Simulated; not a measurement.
# ZnS (F-43m): Li_Zn-H, q = 0

Aim: the structure, spin and electronic states of Li_Zn-H in ZnS (F-43m) with charge 0. The model is a cell of 64 host atoms with 1 Li put on a site of the host and 1 H added.

Program: an electronic-structure code. Level of theory: plane-wave PAW DFT, PBE; relaxation and single points of a defect supercell. Results are calculated unless marked as measured.

This is a report of a sequence of runs, with most program output left out.

## (1) The structure

The cell holds 65 atoms: 31 Zn, 32 S, 1 Li and 1 H. Cell: a = 10.887 Å, b = 10.887 Å, c = 10.887 Å, α = 90.0°, β = 90.0°, γ = 90.0°. It derives from ZnS (space group F-43m). Nearest the centre at fractional (0.500, 0.500, 0.500): Li57 at 0.00 Å, H65 at 0.97 Å, S53 at 2.36 Å, S31 at 2.36 Å, S46 at 2.36 Å, S8 at 2.36 Å, Zn28 at 3.85 Å, Zn50 at 3.85 Å.

Known beforehand: the electronic dielectric constant, 5.95, and the static one, 9.38, from a response run on this crystal (DFPT, PBE) at that run's own cell.

The cell's shortest repeat is 10.9 Å.

## (2) Relaxing the atoms, PBE

Each atom starts 0.05 Å or so off its site in a random direction: a symmetric start keeps its symmetry, and would miss off-centre moves and Jahn–Teller distortions. Forces are taken at the zone centre alone.

Input file q0.relax_smeared/input.yaml:

```yaml
crystal:
  lattice:
    - [10.88705284, 0.0, 0.0]
    - [0.0, 0.0, -10.88705284]
    - [0.0, 10.88705284, 0.0]
  atoms:
    - { symbol: Zn, position: [0.0, 0.0, 0.0] }
    - { symbol: Zn, position: [0.0, 0.25, 0.25] }
    - { symbol: Zn, position: [0.25, 0.0, 0.25] }
    - { symbol: Zn, position: [0.25, 0.25, 0.0] }
    - { symbol: S, position: [0.125, 0.125, 0.375] }
    - { symbol: S, position: [0.125, 0.375, 0.125] }
    - { symbol: S, position: [0.375, 0.125, 0.125] }
    - { symbol: S, position: [0.375, 0.375, 0.375] }
    - { symbol: Zn, position: [0.0, 0.0, 0.5] }
    - { symbol: Zn, position: [0.0, 0.25, 0.75] }
    - { symbol: Zn, position: [0.25, 0.0, 0.75] }
    - { symbol: Zn, position: [0.25, 0.25, 0.5] }
    - { symbol: S, position: [0.125, 0.125, 0.875] }
    - { symbol: S, position: [0.125, 0.375, 0.625] }
    - { symbol: S, position: [0.375, 0.125, 0.625] }
    - { symbol: S, position: [0.375, 0.375, 0.875] }
    - { symbol: Zn, position: [0.0, 0.5, 0.0] }
    - { symbol: Zn, position: [0.0, 0.75, 0.25] }
    - { symbol: Zn, position: [0.25, 0.5, 0.25] }
    - { symbol: Zn, position: [0.25, 0.75, 0.0] }
    - { symbol: S, position: [0.125, 0.625, 0.375] }
    - { symbol: S, position: [0.125, 0.875, 0.125] }
    - { symbol: S, position: [0.375, 0.625, 0.125] }
    - { symbol: S, position: [0.375, 0.875, 0.375] }
    - { symbol: Zn, position: [0.0, 0.5, 0.5] }
    - { symbol: Zn, position: [0.0, 0.75, 0.75] }
    - { symbol: Zn, position: [0.25, 0.5, 0.75] }
    - { symbol: Zn, position: [0.25, 0.75, 0.5] }
    - { symbol: S, position: [0.125, 0.625, 0.875] }
    - { symbol: S, position: [0.125, 0.875, 0.625] }
    - { symbol: S, position: [0.375, 0.625, 0.625] }
    - { symbol: S, position: [0.375, 0.875, 0.875] }
    - { symbol: Zn, position: [0.5, 0.0, 0.0] }
    - { symbol: Zn, position: [0.5, 0.25, 0.25] }
    - { symbol: Zn, position: [0.75, 0.0, 0.25] }
    - { symbol: Zn, position: [0.75, 0.25, 0.0] }
    - { symbol: S, position: [0.625, 0.125, 0.375] }
    - { symbol: S, position: [0.625, 0.375, 0.125] }
    - { symbol: S, position: [0.875, 0.125, 0.125] }
    - { symbol: S, position: [0.875, 0.375, 0.375] }
    - { symbol: Zn, position: [0.5, 0.0, 0.5] }
    - { symbol: Zn, position: [0.5, 0.25, 0.75] }
    - { symbol: Zn, position: [0.75, 0.0, 0.75] }
    - { symbol: Zn, position: [0.75, 0.25, 0.5] }
    - { symbol: S, position: [0.625, 0.125, 0.875] }
    - { symbol: S, position: [0.625, 0.375, 0.625] }
    - { symbol: S, position: [0.875, 0.125, 0.625] }
    - { symbol: S, position: [0.875, 0.375, 0.875] }
    - { symbol: Zn, position: [0.5, 0.5, 0.0] }
    - { symbol: Zn, position: [0.5, 0.75, 0.25] }
    - { symbol: Zn, position: [0.75, 0.5, 0.25] }
    - { symbol: Zn, position: [0.75, 0.75, 0.0] }
    - { symbol: S, position: [0.625, 0.625, 0.375] }
    - { symbol: S, position: [0.625, 0.875, 0.125] }
    - { symbol: S, position: [0.875, 0.625, 0.125] }
    - { symbol: S, position: [0.875, 0.875, 0.375] }
    - { symbol: Li, position: [0.5, 0.5, 0.5] }
    - { symbol: Zn, position: [0.5, 0.75, 0.75] }
    - { symbol: Zn, position: [0.75, 0.5, 0.75] }
    - { symbol: Zn, position: [0.75, 0.75, 0.5] }
    - { symbol: S, position: [0.625, 0.625, 0.875] }
    - { symbol: S, position: [0.625, 0.875, 0.625] }
    - { symbol: S, position: [0.875, 0.625, 0.625] }
    - { symbol: S, position: [0.875, 0.875, 0.875] }
    - { symbol: H, position: [0.448297, 0.448297, 0.448297] }
  host:
    repeats: [2, 2, 2]
    atoms:
      - { symbol: Zn, position: [0.0, 0.0, 0.0] }
      - { symbol: Zn, position: [0.0, 0.5, 0.5] }
      # ... 6 more atoms of the perfect host
basis:
  ecutwfc: 420
  xc_grid: 2
hamiltonian:
  xc: pbe
kpoints:
  mp_grid: { grid: [1, 1, 1] }
scf:
  occupations: { method: fermi_dirac, width: 0.01 }
  max_iter: 100
output:
  forces: true
  charged_corrections:
    epsilon: 5.95
    static_epsilon: 9.38
    defect_position: [0.5, 0.5, 0.5]
relax:
  f_tol: 0.01
  max_steps: 80
  random_displacement: { amplitude: 0.05, seed: 6418 }
checkpoint:
  write: "../q0.relax_smeared.run"
  compress: false
  write_wavefunctions: true
  write_every: 100000
```

Run with:

```
$ dft run input.yaml --threads 4 --pin off --max-ram 7536MiB --backend cpu --events-out ev --progress --plain --runs-dir out
```

It took 2.2 min on 4 threads of Arm Neoverse V2, shared host; peak memory 1.6 GiB.

The steps of the relaxation:

```tsv
step	energy less that of the first step (eV)	largest force component (eV/Å)
1	0.0000	9.4021
2	-2.7157	5.0325
3	-4.3975	1.8320
4	-4.8476	0.9397
5	-5.0542	0.4546
6	-5.1196	0.1877
7	-5.1537	0.1023
8	-5.1330	0.1483
9	-5.1697	0.0943
10	-5.1782	0.0538
11	-5.1811	0.0076
12	-5.1811	0.0077
13	-5.1813	0.0201
14	-5.1814	0.0039
15	-5.1814	0.0039
```

Relaxation step 8 was tried and not accepted.

The atoms that moved most (Å, from the sites as typed, ahead of the random displacement, the mean shift of all atoms taken out):

```tsv
atom	dx	dy	dz	length
Li57	0.544	0.544	-0.545	0.943
H65	-0.190	-0.191	0.191	0.331
S8	-0.172	-0.172	0.173	0.299
Zn12	-0.087	0.083	0.087	0.149
Zn34	0.083	-0.087	0.087	0.149
Zn19	-0.086	-0.087	-0.084	0.148
S53	0.029	-0.047	-0.029	0.063
S31	-0.048	0.029	-0.029	0.063
```

The largest force component ends at 0.0039 eV/Å, within the tolerance of 0.01 eV/Å. The energy fell by 5.18 eV, counted from the randomly displaced start.

The atoms nearest to the centre after the run:

```tsv
atom	distance (Å)
Li57	0.946
H65	1.302
S31	2.418
S46	2.419
S53	2.420
S8	2.652
Zn27	3.846
Zn28	3.847
Zn42	3.847
Zn50	3.848
Zn44	3.848
Zn51	3.849
Zn58	3.868
Zn59	3.869
Zn60	3.869
```

Neighbours of the added atoms: H65: S8 1.35, Li57 2.25, Zn34 3.02 Å.

## (3) Levels and charges at this geometry

The relaxed structure is kept and the sampling changed to a 2×2×2 shifted mesh. This run also reports how far each state near the gap is spread.

The sampling is now a 2×2×2 shifted mesh.

Input file q0.point/input.yaml:

```yaml
crystal:
  checkpoint: "../q0.relax_smeared.run"
  host: checkpoint
basis:
  ecutwfc: 420
  xc_grid: 2
hamiltonian:
  xc: pbe
kpoints:
  mp_grid: { grid: [2, 2, 2], shift: [0.5, 0.5, 0.5] }
scf:
  occupations: { method: fermi_dirac, width: 0.01 }
  max_iter: 100
output:
  forces: true
  eigenvalues: true
  charged_corrections:
    epsilon: 5.95
    static_epsilon: 9.38
    defect_position: [0.5, 0.5, 0.5]
  eigenstates: { localisation: true }
  populations: true
  band_densities: [{ bands: [v1, v1] }, { bands: [c1, c1] }]
  write_density: true
  write_potential: true
  volumetric_format: npy
checkpoint:
  read: "../q0.relax_smeared.run"
  write: "../q0.point.run"
  compress: false
  write_wavefunctions: false
  write_every: 100000
```

Elapsed: 2.9 min, on 4 threads; peak memory 4.6 GiB; 11 min of CPU time.

Under PBE at a 2×2×2 shifted mesh the largest force component on this structure is 0.05 eV/Å.

From eigenstates.tsv, first k-point; energies on the run's zero. The participation number counts the atoms that a state is spread over, of 65; bands count from 0.

```tsv
spin	band	energy (eV)	occupation	participation	largest share on	share
both	278	4.786	2.00	38.7	S31	0.06
both	279	4.925	2.00	43.2	S47	0.03
both	280	4.930	2.00	37.1	S53	0.07
both	281	4.930	2.00	37.1	S46	0.08
both	282	5.277	2.00	46.2	S53	0.04
both	283	5.277	2.00	46.2	S46	0.04
both	284	8.283	0.00	60.8	Zn12	0.02
both	285	8.754	0.00	57.8	S8	0.03
both	286	9.133	0.00	54.8	Li57	0.04
both	287	9.260	0.00	54.8	Zn19	0.04
both	288	9.260	0.00	54.9	Zn34	0.04
```

Under PBE at the first k-point of a 2×2×2 shifted mesh, the highest filled state is spread over 46 of 65 atoms, and the lowest empty one, 3.01 eV above it, is spread over 61 of 65 atoms.

Löwdin populations of the atoms near the centre, and their excess over far atoms of the same element, which can also hold differences between inequivalent host sites (the log counts sites from 0):

```tsv
atom	distance from the centre (Å)	electrons	excess
Li57	0.95	2.393	-
H65	1.30	0.881	-
S31	2.42	7.097	0.018
S46	2.42	7.097	0.018
S53	2.42	7.097	0.018
S8	2.65	6.606	-0.473
Zn27	3.85	10.723	-0.003
Zn28	3.85	10.723	-0.003
```

Smooth density of the highest filled band in the ac plane at fractional y = 0.500, through the centre, with atoms of Zn within 0.45 Å of it.

Values in units of 1e-2 Å⁻³, 13 rows by 16 columns, each cell a mean:
```
0.5 0.1 0.1 0.0 0.0 0.0 0.0 0.2 0.4 0.1 0.1 0.0 0.0 0.0 0.0 0.2
0.0 0.1 0.1 0.1 0.0 0.1 0.1 0.0 0.0 0.1 0.1 0.1 0.0 0.1 0.1 0.0
0.0 0.0 0.1 0.3 0.5 0.1 0.1 0.0 0.0 0.0 0.1 0.3 0.5 0.1 0.1 0.0
0.0 0.0 0.0 0.5 1.1 0.1 0.0 0.0 0.0 0.0 0.0 0.5 1.0 0.0 0.0 0.0
0.0 0.1 0.1 0.0 0.0 0.1 0.2 0.1 0.1 0.2 0.1 0.0 0.0 0.1 0.1 0.0
0.1 0.1 0.1 0.0 0.0 0.0 0.1 0.1 0.1 0.2 0.1 0.0 0.0 0.0 0.1 0.1
1.1 0.0 0.0 0.0 0.0 0.0 0.0 0.0 0.0 0.1 0.0 0.0 0.0 0.0 0.0 0.6
0.0 0.1 0.1 0.0 0.0 0.0 0.0 0.0 0.0 0.1 0.1 0.0 0.0 0.1 0.0 0.0
0.0 0.0 0.1 0.0 0.0 0.0 0.0 0.0 0.0 0.1 0.1 0.1 0.0 0.1 0.1 0.0
0.0 0.0 0.0 0.5 0.5 0.0 0.0 0.0 0.0 0.0 0.0 0.7 1.5 0.0 0.0 0.0
0.0 0.0 0.0 0.1 0.2 0.1 0.1 0.0 0.0 0.0 0.0 0.1 0.2 0.1 0.1 0.0
0.0 0.1 0.1 0.0 0.0 0.0 0.1 0.0 0.0 0.1 0.1 0.0 0.0 0.1 0.1 0.1
1.0 0.0 0.0 0.0 0.0 0.0 0.0 0.4 0.8 0.0 0.0 0.0 0.0 0.0 0.0 0.5
```
Columns run along a (10.9 Å), rows up along c (10.9 Å). Atoms in or near the plane, at fractional coordinates: Zn at (0.00, 0.00), Zn at (0.24, 0.24), Zn at (0.00, 0.50), Zn at (0.25, 0.75), Zn at (0.50, 0.00), Zn at (0.75, 0.25), Zn at (0.75, 0.75).

Smooth density of the lowest empty band in the ac plane at fractional y = 0.500, through the centre, with atoms of Zn within 0.45 Å of it.

Ten even steps from '_' (-2.14 × 1e-3 Å⁻³) to '@' (4.18 × 1e-3 Å⁻³), each cell a mean:
```
--++**++================**%%##--==@@%%**================++**==
****++==================++**%%@@@@%%**====================++**
++==========================******++==========++++==========++
==========++******++======================++**####**==========
========++**##********==================++####**####**++======
======++**%%**::::++**++==============++**%%==..--####++======
========**####==--**##++==============++##%%**--++##**++======
==========++########**======--========++**##%%%%##**++========
++++========++++**++======--------======++++****++==========++
%%%%**++================--------------====================**%%
%%@@%%**++==============----------------==============++**@@%%
__**@@##++====================------------============**%%%%::
--##@@##++======================----------============++##%%++
@@%%##++==========================--------==============++##%%
**++==========++++++==============----====================++**
==========++**##%%##**====================++******++==========
========++##@@@@@@@@%%**==============++**####******++========
======++**@@##::--%%@@**++============++**##==..--##**++======
======++**%%**::==@@%%**==============++**##++--++##**++======
========++**##%%@@%%**==================++**##%%##**++========
==========++**##**++========++++++========++******++==========
**++======================++##%%%%##++====================++++
++**++++================++%%@@%%%%@@##++================++****
::==**++==============++**@@**__::@@@@**++==============****--
```
Columns run along a (10.9 Å), rows up along c (10.9 Å). Atoms in or near the plane, at fractional coordinates: Zn at (0.00, 0.00), Zn at (0.24, 0.24), Zn at (0.00, 0.50), Zn at (0.25, 0.75), Zn at (0.50, 0.00), Zn at (0.75, 0.25), Zn at (0.75, 0.75).

Valence density in the ac plane at fractional y = 0.500, through the centre, with atoms of Zn within 0.45 Å of it. It is the smooth field of the valence electrons, not physical close to the nuclei.

Ten steps, logarithmic in the rise over the least value, from '0' (0 e/Å³) to '9' (27 e/Å³), each cell a mean:
```
8521000000001258741000000000137
3211000000001123311000000000112
0001000000001000001100000001100
0000111111110000000011111110000
0000013553100000000012454210000
0000025995200000000013798310000
0000014784200000000012686310000
0000011222100000000011222110000
0000100000000000000110000011000
1111000000000000011000000001111
5311000000000000121000000000124
9621000000000000010000000000148
8521000000000000000000000000137
3211000000000000000000000000112
0000000000000000000000000001100
0000011110000000000011111110000
0000012432100000000012454210000
0000126984100000000013798310000
0000126984100000000012686310000
0000112432100000000011232110000
0000111110000000000110000011000
1111000000001111111100000000111
5311000000000135421000000000124
9721000000001269841000000000148
```
Columns run along a (10.9 Å), rows up along c (10.9 Å). Atoms in or near the plane, at fractional coordinates: Zn at (0.00, 0.00), Zn at (0.24, 0.24), Zn at (0.00, 0.50), Zn at (0.25, 0.75), Zn at (0.50, 0.00), Zn at (0.75, 0.25), Zn at (0.75, 0.75).

## (4) A twin run

The first relaxation is repeated from undisplaced atoms, with a change in its input.

Input file q0.try0/input.yaml:

```yaml
crystal:
  lattice:
    - [10.88705284, 0.0, 0.0]
    - [0.0, 0.0, -10.88705284]
    - [0.0, 10.88705284, 0.0]
  atoms:
    - { symbol: Zn, position: [0.0, 0.0, 0.0] }
    - { symbol: Zn, position: [0.0, 0.25, 0.25] }
[... 5 atom lines left out ...]
    - { symbol: S, position: [0.375, 0.375, 0.375] }
[... 3 atom lines left out ...]
    - { symbol: Zn, position: [0.25, 0.25, 0.5] }
[... 6 atom lines left out ...]
    - { symbol: Zn, position: [0.25, 0.5, 0.25] }
[... 8 atom lines left out ...]
    - { symbol: Zn, position: [0.25, 0.75, 0.5] }
[... 2 atom lines left out ...]
    - { symbol: S, position: [0.375, 0.625, 0.625] }
[... 2 atom lines left out ...]
    - { symbol: Zn, position: [0.5, 0.25, 0.25] }
[... 11 atom lines left out ...]
    - { symbol: S, position: [0.625, 0.375, 0.625] }
[... 3 atom lines left out ...]
    - { symbol: Zn, position: [0.5, 0.75, 0.25] }
[... 2 atom lines left out ...]
    - { symbol: S, position: [0.625, 0.625, 0.375] }
[... 3 atom lines left out ...]
    - { symbol: Li, position: [0.5, 0.5, 0.5] }
    - { symbol: Zn, position: [0.5, 0.75, 0.75] }
[... 6 atom lines left out ...]
    - { symbol: H, position: [0.448297, 0.448297, 0.448297] }
  host:
    repeats: [2, 2, 2]
    atoms:
      - { symbol: Zn, position: [0.0, 0.0, 0.0] }
      - { symbol: Zn, position: [0.0, 0.5, 0.5] }
      # ... 6 more atoms of the perfect host
basis:
  ecutwfc: 420
  xc_grid: 2
hamiltonian:
  xc: pbe
kpoints:
  mp_grid: { grid: [1, 1, 1] }
scf:
  occupations: { method: fermi_dirac, width: 0.01 }
  max_iter: 100
output:
  forces: true
  charged_corrections:
    epsilon: 5.95
    static_epsilon: 9.38
    defect_position: [0.5, 0.5, 0.5]
relax:
  f_tol: 0.01
  max_steps: 40
  escape_saddle: false
```

Run time: 88 s. Hardware: 4 threads; peak memory 1.5 GiB.

The change under test: symmetric start. Keys that steer the run, such as step limits, occupations and the start, can differ too, as the input shows.

Step by step:

```tsv
step	energy less that of the first step (eV)	largest force component (eV/Å)
1	0.0000	6.7768
2	-1.5797	3.5849
3	-2.6943	1.3730
4	-3.0143	1.0783
5	-3.2441	0.1901
6	-3.2938	0.1173
7	-3.2643	0.2517
8	-3.3125	0.0556
9	-3.3190	0.0138
10	-3.3192	0.0029
```

Relaxation step 7 was tried and not accepted.

Forces are held to the 6 operations that the run works with; a distortion that breaks them can't arise in this run.

The atoms that moved most (Å):

```tsv
atom	dx	dy	dz	length
Li57	0.544	0.544	-0.544	0.942
H65	-0.191	-0.191	0.191	0.331
S8	-0.173	-0.173	0.173	0.299
Zn19	-0.087	-0.087	-0.084	0.149
Zn34	0.084	-0.087	0.087	0.149
Zn12	-0.087	0.084	0.087	0.149
S46	0.029	0.029	0.048	0.063
S53	0.029	-0.048	-0.029	0.063
```

With the change (symmetric start) the relaxation ends 0.000 eV above the first, level with it.

From the caveats of place-levels on the PBE run of this state at a 2×2×2 shifted mesh, each cut to its opening words:

- charge 0: its displacements don't fall off away from the defect: farther atoms stand 0.011 Å off the host's places

The relaxation ends 51 meV an atom lower, with a largest force component of 0.0029 eV/Å.

## (5) Outcome

* charge: 0
* total moment: none, the run has no spin polarisation
* energy gained in the first finished relaxation of this state as set up: 5.18 eV, from the start as set up
* largest displacement from the places given at the start: 0.94 Å
* atoms nearest to the centre: Li 0.95, H 1.30, S 2.42, S 2.42, S 2.42, S 2.65 Å
* highest filled state at the first k-point: spread over 46 of 65 atoms
* lowest empty state at the first k-point: 3.01 eV above it, spread over 61 of 65 atoms

At charge 0 the cell relaxes by 5.18 eV from its start (a figure that depends in part on that start) in its first finished relaxation; after the last one (PBE) atoms stand up to 0.94 Å from the places given at the start; at the first k-point the highest filled state is spread over 46 of 65 atoms and the lowest empty one lies 3.01 eV above it. place-levels (PBE) holds charge 0 at 0 μB. The energy fell by 5.181 eV from the randomly displaced start; against the sites as typed, Li57 ends farthest off, by 0.94 Å, once the mean shift is taken out. With the change (symmetric start) the relaxation ends 0.000 eV above the first, level with it. Keep in mind: PBE makes the gap too small and tends to spread out bound carriers.

[Logs are printed without paths, hosts, clocks, repeated set-up lines and the standing remarks that a program may print on its own settings, such as how far it seeks lower states.]

[Hosts, paths, dates, database ids (printed as entryN), source tags and the programs' standing remarks are cut or masked in the printed files.]

[A defect's name tells the site on which it was built; relaxed atoms can leave that site.]

[For some hosts the program warned that the k-mesh of the response run may be too coarse for force constants and the static dielectric constant; such warnings are not shown here.]
